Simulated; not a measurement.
## AlN (F-43m):O_N, thermodynamic levels from a 54-atom cell

Wanted: the transition levels of a substitutional impurity in AlN (F-43m), from a cell of 54 host atoms with 1 N taken out and 1 O put in.

Program: an electronic-structure code. Level of theory: place-levels on r2SCAN runs: charge-transition levels and formation energies with image-charge correction and potential alignment at the atomic sites; PAW set soft_1. Results are calculated unless marked as measured.

### 1. The structure

The cell holds 54 atoms: 27 Al, 26 N and 1 O. Cell: a = 9.269 Å, b = 9.269 Å, c = 9.269 Å, α = 60.0°, β = 60.0°, γ = 60.0°. It derives from AlN (space group F-43m). Nearest the centre at fractional (0.417, 0.417, 0.417): O28 at 0.00 Å, Al29 at 1.89 Å, Al33 at 1.89 Å, Al45 at 1.89 Å, Al27 at 1.89 Å, N44 at 3.09 Å, N34 at 3.09 Å, N32 at 3.09 Å.

Structure file:

```xyz
54
Lattice="0.0000 6.5542 6.5542 6.5542 0.0000 6.5542 6.5542 6.5542 0.0000" Properties=species:S:1:pos:R:3 pbc="T T T"
Al    0.0000    0.0000    0.0000
N     1.0924    1.0924    1.0924
Al    2.1847    2.1847    0.0000
N     3.2771    3.2771    1.0924
Al    4.3695    4.3695    0.0000
N     5.4618    5.4618    1.0924
Al    2.1847    0.0000    2.1847
N     3.2771    1.0924    3.2771
Al    4.3695    2.1847    2.1847
N     5.4618    3.2771    3.2771
Al    6.5542    4.3695    2.1847
N     7.6466    5.4618    3.2771
Al    4.3695    0.0000    4.3695
N     5.4618    1.0924    5.4618
Al    6.5542    2.1847    4.3695
N     7.6466    3.2771    5.4618
Al    8.7389    4.3695    4.3695
N     9.8313    5.4618    5.4618
Al    0.0000    2.1847    2.1847
N     1.0924    3.2771    3.2771
Al    2.1847    4.3695    2.1847
N     3.2771    5.4618    3.2771
Al    4.3695    6.5542    2.1847
N     5.4618    7.6466    3.2771
Al    2.1847    2.1847    4.3695
N     3.2771    3.2771    5.4618
Al    4.3695    4.3695    4.3695
O     5.4618    5.4618    5.4618
Al    6.5542    6.5542    4.3695
N     7.6466    7.6466    5.4618
Al    4.3695    2.1847    6.5542
N     5.4618    3.2771    7.6466
Al    6.5542    4.3695    6.5542
N     7.6466    5.4618    7.6466
Al    8.7389    6.5542    6.5542
N     9.8313    7.6466    7.6466
Al    0.0000    4.3695    4.3695
N     1.0924    5.4618    5.4618
Al    2.1847    6.5542    4.3695
N     3.2771    7.6466    5.4618
Al    4.3695    8.7389    4.3695
N     5.4618    9.8313    5.4618
Al    2.1847    4.3695    6.5542
N     3.2771    5.4618    7.6466
Al    4.3695    6.5542    6.5542
N     5.4618    7.6466    7.6466
Al    6.5542    8.7389    6.5542
N     7.6466    9.8313    7.6466
Al    4.3695    4.3695    8.7389
N     5.4618    5.4618    9.8313
Al    6.5542    6.5542    8.7389
N     7.6466    7.6466    9.8313
Al    8.7389    8.7389    8.7389
N     9.8313    9.8313    9.8313
```

Known beforehand: the electronic dielectric constant, 4.64, and the static one, 8.51, computed on the host (DFPT, PBEsol, on the r2SCAN cell), and a cell off the functional's own equilibrium shifts the ionic part.

The cell's shortest repeat is 9.3 Å.

### 2. The runs of each charge state

A transition level is the Fermi level at which two charge states cost the same, so each charge needs its own total energy, at its own relaxed structure.

Each atom starts 0.05 Å or so off its site in a random direction: a symmetric start keeps its symmetry, and would miss off-centre moves and Jahn–Teller distortions. Forces are taken at one point at (¼, ¼, ¼). The cell holds 1 electron more than the neutral one, with a uniform background that keeps it neutral on the whole.

The sampling was tested on the host first: at the k-points planned (1x1x1 shifted 0.25 0.25 0.25) its energy lies 0.045 eV an atom from the dense-mesh value, so the final energies take a denser sampling.

One of the inputs; charge, spin and start change from state to state.

The input, qm1.relax/input.yaml:

```yaml
crystal:
  lattice:
    - [0.0, 2.18472995, 2.18472995]
    - [2.18472995, 0.0, 2.18472995]
    - [2.18472995, 2.18472995, 0.0]
  atoms:
    - { symbol: Al, position: [0.0, 0.0, 0.0] }
    - { symbol: "N", position: [0.25, 0.25, 0.25] }
  supercell: [3, 3, 3]
  defects: [{ substitution: { at: 27, symbol: O } }]
total_charge: -1
basis:
  ecutwfc: 500
  xc_grid: 2
hamiltonian:
  xc: r2scan
  pseudopotentials: { kind: paw, paw: { folder: soft_1 } }
kpoints:
  mp_grid: { grid: [1, 1, 1], shift: [0.25, 0.25, 0.25] }
scf:
  occupations: { method: fixed }
  max_iter: 80
output:
  forces: true
  charged_corrections: { epsilon: 4.64, static_epsilon: 8.51 }
relax:
  f_tol: 0.02
  max_steps: 80
  random_displacement: { amplitude: 0.05, seed: 6786 }
checkpoint:
  write: "../qm1.relax.run"
  compress: false
  write_wavefunctions: true
  write_every: 100000
```

Launch:

```sh
dft run input.yaml --threads 4 --pin off --max-ram 7536MiB --backend cpu --events-out ev --progress --plain --runs-dir out
```

Defect states can disperse in a cell of this size, so the energy is taken again at a 2×2×2 shifted mesh, on the relaxed structure.

The run of this state that the levels use, under r2SCAN:

The input, qm1.point/input.yaml:

```yaml
crystal:
  checkpoint: "../qm1.relax.run"
  host: checkpoint
total_charge: -1
basis:
  ecutwfc: 500
  xc_grid: 2
hamiltonian:
  xc: r2scan
  pseudopotentials: { kind: paw, paw: { folder: soft_1 } }
kpoints:
  mp_grid: { grid: [2, 2, 2], shift: [0.5, 0.5, 0.5] }
scf:
  occupations: { method: fermi_dirac, width: 0.01 }
  max_iter: 80
output:
  forces: true
  eigenvalues: true
  charged_corrections:
    epsilon: 4.64
    static_epsilon: 8.51
    defect_position: [0.416667, 0.416667, 0.416667]
  eigenstates: { localisation: true }
  populations: true
  band_densities: [{ bands: [v1, v1] }, { bands: [c1, c1] }]
  write_density: true
  write_potential: true
  volumetric_format: npy
checkpoint:
  read: "../qm1.relax.run"
  write: "../qm1.point.run"
  compress: false
  write_wavefunctions: false
  write_every: 100000
```

Relaxations under r2SCAN at one point at (¼, ¼, ¼); times on 4 threads of Arm Neoverse V1, shared host:

| charge | moment (μB) | occupations | outcome | steps | largest displacement against the far atoms (Å) | time |
| --- | --- | --- | --- | --- | --- | --- |
| −1 | 0 | fixed | converged | 7 | 0.07 | 61 s |
| 0 | 1 | fixed | converged | 7 | 0.12 | 2.3 min |
| +1 | 0 | fixed | converged | 6 | 0.07 | 51 s |
| −1 | 2 | fixed | converged | 9 | 0.15 | 2.8 min |

Single points under r2SCAN at a 2×2×2 shifted mesh; times on 4 threads of Arm Neoverse V1, shared host:

| charge | moment (μB) | occupations | outcome | time |
| --- | --- | --- | --- | --- |
| −1 | 0 | fermi-dirac | converged | 57 s |
| 0 | 1 | fermi-dirac | converged | 1.9 min |
| +1 | 0 | fermi-dirac | converged | 48 s |
| −1 | 2 | fermi-dirac | converged | 2 min |

Distances (Å) from O28 to the nearest atoms after relaxation with r2SCAN:

| charge | moment (μB) | 1. | 2. | 3. | 4. | 5. | 6. |
| --- | --- | --- | --- | --- | --- | --- | --- |
| −1 | 0 | Al 1.94 | Al 1.94 | Al 1.94 | Al 1.95 | N 3.08 | N 3.09 |
| −1 | 2 | Al 1.85 | Al 1.92 | Al 1.92 | Al 2.01 | N 2.93 | N 2.97 |
| 0 | 1 | Al 1.89 | Al 1.89 | Al 1.99 | Al 1.99 | N 3.00 | N 3.00 |
| +1 | 0 | Al 1.96 | Al 1.96 | Al 1.96 | Al 1.97 | N 3.08 | N 3.08 |

### 3. Placing the levels, r2SCAN

A charged cell interacts with its images and the background, and its potential has another zero than the host's. place-levels removes the first by a point-charge model, screened by the static dielectric constant since the ions have relaxed around the charge, and the second by comparing potentials at atoms far from the defect.

The host is a run of the defect-free crystal in the same cutoffs, grids and k-points, so that basis and sampling errors cancel in part in the differences. The host is run in a cell of 2 atoms on a matching mesh. Its band edges are searched through the zone by a band path, so the gap is smaller than, or equal to, that on the mesh. Chemical potentials are energies per atom of N (N2 molecule) and O (O2 molecule), run with the same functional and cutoff.

The input, levels.point.yaml:

```yaml
host:
  run: host.point.run
states: [qm1.point.run, q0_M1.point.run, qp1.point.run, qm1_M2.point.run]
geometry_from:
  qm1.point.run: qm1.relax.run
  q0_M1.point.run: q0_M1.relax.run
  qp1.point.run: qp1.relax.run
  qm1_M2.point.run: qm1_M2.relax.run
  host.point.run: host.relax.run
chemical_potentials:
  "N":
    energy: -384.814403
    dataset: "<sha256 of the dataset>"
  O:
    energy: -565.989614
    dataset: <sha256 of the dataset>
epsilon: 4.64
static_epsilon: 8.51
vertical:
  - { from: qm1.point.run, to: qm1.point_neutral.run }
  - { from: qp1.point.run, to: qp1.point_neutral.run }
  - { from: qm1_M2.point.run, to: qm1_M2.point_neutral.run }
```

Launch:

```sh
dft place-levels levels.point.yaml -- --threads 4 --pin off --max-ram 7536MiB
```

Numbers of over 12 decimals in the logs are rounded to 6 here.

Output:

```text
[... repeated set-up lines and file paths are left out, and long positions are rounded to six places ...]
(+1/0) 4.282 eV above the valence edge, in the conduction band; not on the lower envelope
(0/-1) 3.918 eV above the valence edge (+4.460 eV without the band-filling correction), 0.000 eV under the conduction edge; not on the lower envelope
(+1/-1) 4.100 eV above the valence edge (+4.371 eV without the band-filling correction), in the conduction band: charges between them are lowest nowhere
formation energy of charge +1: -4.474 eV with the Fermi level at the valence edge
formation energy of charge 0: -0.192 eV with the Fermi level at the valence edge
formation energy of charge -1: +3.727 eV with the Fermi level at the valence edge
vertical -1 to 0: no energy, since no alignment is typed
  the change from vertical[0].from (qm1.point.run) to vertical[0].to (qm1.point_neutral.run): by its potential at epsilon 4.64 it stands at 0.395 0.398 0.400, with an rms radius of about 4.5 Å (2.6 2.6 2.6 Å across the planes of the cell's vectors); [...]
vertical +1 to 0: no energy, since no alignment is typed
  the change from vertical[1].from (qp1.point.run) to vertical[1].to (qp1.point_neutral.run): by its potential at epsilon 4.64 it stands at 0.388 0.388 0.388, with an rms radius of about 4.6 Å (2.6 2.6 2.6 Å across the planes of the cell's vectors); [...]
vertical -1 to 0: no energy, since no alignment is typed
  the change from vertical[2].from (qm1_M2.point.run) to vertical[2].to (qm1_M2.point_neutral.run): by its potential at epsilon 4.64 it stands at 0.563 0.420 0.421, with an rms radius of about 2.6 Å (1.2 1.6 1.6 Å across the planes of the cell's vectors); [...]
  edges by r2scan, gap 3.918 eV; the host is sampled to repeats of 18.54 Å
  the defect's cells are sampled to repeats of 18.54 Å, like sampling
  charge +1: -25260.1836 eV with its correction of +0.284 eV, at epsilon 8.51, aligned at sites: -0.0116 eV, mean over 19 atomic sites at or beyond 4.63 Å from the host's site at [0.4168, 0.4168, 0.4168] by the defect at [0.4167, 0.4167, 0.4167], with [...]
  charge 0: +0.000 eV for its dipole among its images, +0.000 omitted
  charge -1: -25238.0406 eV with its correction of +0.131 eV, at epsilon 8.51, aligned at sites: +0.1644 eV, mean over 19 atomic sites at or beyond 4.63 Å from the host's site at [0.4168, 0.4168, 0.4168] by the defect at [0.4167, 0.4167, 0.4167], with [...]
  charge -1: states[3] (qm1_M2.point.run) stands 0.479 eV higher, with a moment of 2.00 μB against 0.00
  of states[2] (qp1.point.run): how wide its charge is, is not read beside other atoms or cores, and a band state would take no correction. [...]
  of states[1] (q0_M1.point.run): its alignment with the host at atomic sites is doubtful: the mean over the far sites moves by -0.1256 eV from their farther parts to their nearer, more than 0.05 eV. [...]
  of states[0] (qm1.point.run): how wide its charge is, is not read beside other atoms or cores, and a band state would take no correction. [...]
  of states[3] (qm1_M2.point.run): it parts from the run at its places by a charge that spreads by about 1.6 Å along one vector (1.3 Å or more is wide), by its potential at epsilon 4.64, taken for that of held ions (one typed too small widens it), where the [...]
  of vertical[0].from (qm1.point.run): its displacements don't fall off away from the defect: farther atoms stand 0.026 Å off the host's places. [...]
  of vertical[0].to (qm1.point_neutral.run): its displacements don't fall off away from the defect: farther atoms stand 0.026 Å off the host's places. [...]
  of vertical[1].from (qp1.point.run): it parts from the run at its places by a charge that spreads by about 2.6 Å along one vector (1.3 Å or more is wide), by its potential at epsilon 4.64, taken for that of held ions (one typed too small widens it), where [...]
  of vertical[1].to (qp1.point_neutral.run): its moments are held at its close (magnetization.spin_locking), by a field of 0.195 eV a Bohr magneton, and its energy and levels are of the state that this holds: a run that lets them go can end lower; [...]
  of vertical[2].from (qm1_M2.point.run): stability_check_not_made; [...]
  of vertical[2].to (qm1_M2.point_neutral.run): stability_check_not_made
```

Run time: 0.47 s. Hardware: 4 threads of Arm Neoverse V1, shared host.

Levels between the charges placed, in eV above the valence top:

|  | gap (eV) | (+1/0) | (0/−1) |
| --- | --- | --- | --- |
| r2SCAN | 3.92 | 4.28 | 3.92 |

Corrections by state:

| charge | moment (μB) | image terms and alignment (eV) | band filling (eV) | ε used | over the lowest of its charge, as the program ranks them, band filling apart (eV) |
| --- | --- | --- | --- | --- | --- |
| +1 | 0.0 | 0.284 | - | 8.51 | 0.000 |
| 0 | 1.0 | 0.000 | - | - | 0.000 |
| −1 | 0.0 | 0.131 | -0.541 | 8.51 | 0.000 |
| −1 | 2.0 | 0.184 | - | 8.51 | 0.479 |

The charged structures listed were also run neutral, and place-levels reads from each pair, by the potential or the spins, how wide the charge is by which they differ; that can be the carrier of either run.

| charge | rms radius (Å) | spread where it is widest against the cell (Å) | wide from (Å) | reading |
| --- | --- | --- | --- | --- |
| +1 | 4.6 | 2.63 | 1.31 | wide |
| −1 | 4.5 | 2.62 | 1.31 | wide |

The neutral runs of these pairs need not share the spin of the lowest neutral state, and very wide values only mean spread over the cell.

From the program's caveats on the states, each cut to its opening words:

- charge +1, −1: how wide its charge is, is not read beside other atoms or cores, and a band state would take no correction
- charge +1: its alignment with the host at atomic sites is doubtful: the mean over the far sites moves by -0.1522 eV from their farther parts to their nearer, more than [...]
- charge 0 (1 μB): its alignment with the host at atomic sites is doubtful: the mean over the far sites moves by -0.1256 eV from their farther parts to their nearer, more than [...]
- charge 0 (1 μB), −1 (2 μB): flagged: stability check not made
- charge −1: a band-filling correction moves a carrier to the host's band edge, which changes its energy by -0.541 eV
- charge −1: its alignment with the host at atomic sites is doubtful: the mean over the far sites moves by -0.1214 eV from their farther parts to their nearer, more than [...]
- charge −1: the host's ions (past the first shell or, of a walk that freed a part, those that it held) aren't shown at rest: they stand up to 0.031 Å off their sites, 0.20 [...]
- charge −1: its displacements don't fall off away from the defect: farther atoms stand 0.026 Å off the host's places
- charge −1 (2 μB): it parts from the run at its places by a charge that spreads by about 1.6 Å along one vector (1.3 Å or more is wide), by its potential at epsilon 4.64, taken [...]
- charge −1 (2 μB): its alignment with the host at atomic sites is doubtful: the mean over the far sites moves by -0.0885 eV from their farther parts to their nearer, more than [...]

The host's formation energy from the elements is -1.603 eV per atom; it sets how far the chemical potentials can move.

Formation energies (eV), Al-rich (Δμ(Al) = 0.00 eV, Δμ(N) = -3.21 eV, Δμ(O) = 0.00 eV):

| charge | Fermi level at the valence top | at the conduction bottom |
| --- | --- | --- |
| +1 | -7.68 | -3.76 |
| 0 | -3.40 | -3.40 |
| −1 | 0.52 | -3.40 |

Formation energies (eV), N-rich (Δμ(N) = 0.00 eV, Δμ(Al) = -3.21 eV, Δμ(O) = 0.00 eV):

| charge | Fermi level at the valence top | at the conduction bottom |
| --- | --- | --- |
| +1 | -4.47 | -0.56 |
| 0 | -0.19 | -0.19 |
| −1 | 3.73 | -0.19 |

### 4. The same at the relaxations' own k-points

The relaxations' own energies give the levels at their sampling, for comparison.

The input, levels.relax_mesh.yaml:

```yaml
host:
  run: host.relax.run
states: [qm1.relax.run, q0_M1.relax.run, qp1.relax.run, qm1_M2.relax.run]
chemical_potentials:
  "N":
    energy: -384.814403
    dataset: "<sha256 of the dataset>"
  O:
    energy: -565.989614
    dataset: <sha256 of the dataset>
```

Launch:

```sh
dft place-levels levels.relax_mesh.yaml -- --threads 4 --pin off --max-ram 7536MiB
```

Output:

```text
(+1/0) 4.267 eV above the valence edge, in the conduction band
[...]
formation energy of charge +1: -4.497 eV with the Fermi level at the valence edge
formation energy of charge 0: -0.230 eV with the Fermi level at the valence edge
formation energy of charge -1: +4.228 eV with the Fermi level at the valence edge
  edges by r2scan, gap 3.870 eV; the host is sampled to repeats of 9.27 Å
[... the lines on each state left out ...]
```

Elapsed: 0.14 s, on 4 threads.

Levels between neighbouring charges, in eV above the valence top:

|  | gap (eV) | (+1/0) | (0/−1) |
| --- | --- | --- | --- |
| one point at (¼, ¼, ¼) | 3.87 | 4.27 | 4.46 |
| a 2×2×2 shifted mesh | 3.92 | 4.28 | 3.92 |

Going from one point at (¼, ¼, ¼) to a 2×2×2 shifted mesh moves the levels that carry no band-filling term by up to 0.01 eV and formation energies against the elements by up to 0.50 eV; band-filling terms, which differ between samplings, are in these energies.

### 5. Summary of results

```yaml
gap_of_the_host: 3.92 eV (r2SCAN)
level_plus_1_over_0: 4.28 eV above the valence top, past the conduction bottom, not a change between lowest states
level_0_minus_1: 3.92 eV above the valence top, at the conduction bottom, not a change between lowest states (4.46 eV above the valence top without the band-filling term)
lowest_of_the_charges_placed_just_above_the_valence_top_0p02_ev: +1
lowest_of_the_charges_placed_just_below_the_conduction_bottom_0p02_ev: +1
lowest_formation_energy_at_mid_gap_of_the_charges_run_al_rich: -5.72 eV
lowest_formation_energy_at_mid_gap_of_the_charges_run_n_rich: -2.51 eV
standing_of_these_levels: doubtful, see below
```

**Reading.** Of the charges placed (−1, 0 and +1), +1 is the lowest from 0.02 eV above the valence top to 0.02 eV below the conduction bottom, a gap of 3.92 eV. A neutral run at a charged structure lies 0.17 eV below the neutral state placed. Unless it holds a band carrier, charge 0 isn't at its lowest here, and with that energy the steps would read (+1/0) 4.11 eV and (0/−1) 4.09 eV, which can change which charges are lowest. Charges above +1 were not placed, so these runs say nothing of levels that involve them. States placed: +1 at 0 μB; 0 at 1 μB; −1 at 0 μB and 2 μB. Other spin states or structures, where not listed, weren't placed. The program finds carriers beyond a band edge of the host and adds a band-filling term at charge −1 (-0.54 eV); steps to such a charge show no bound level, and a defect level inside a band would be read the same way. O is taken at its element; compounds, which aren't counted here, bound the chemical potentials and would shift these formation energies. The lowest formation energy (Al-rich and N-rich) is negative across the gap, so the defect would form by itself: these chemical potentials lie beyond what competing compounds allow, or the host is unstable against it. Going from one point at (¼, ¼, ¼) to a 2×2×2 shifted mesh moves the levels that carry no band-filling term by up to 0.01 eV and formation energies against the elements by up to 0.50 eV; band-filling terms, which differ between samplings, are in these energies. The program doubts the alignment of potentials for at least one state, a sign that the cell is small. Keep in mind: r2SCAN makes the gap too small and tends to spread out bound carriers; where a gas molecule sets a chemical potential or the host's formation energy, its binding is uncorrected; force components of up to 0.35 eV/Å remain in a run at the final settings.

[Logs are printed without paths, hosts, clocks, repeated set-up lines and the standing remarks that a program may print on its own settings, such as how far it seeks lower states.]

[Hosts, paths, dates, database ids (printed as entryN), source tags and the programs' standing remarks are cut or masked in the printed files.]

[Where a table of states has a column of steps, it counts the stored structures, which are thinned; the runs took as many ionic steps or more.]

[A defect's name tells the site on which it was built; relaxed atoms can leave that site.]

[For some hosts the program warned that the k-mesh of the response run may be too coarse for force constants and the static dielectric constant; such warnings are not shown here.]
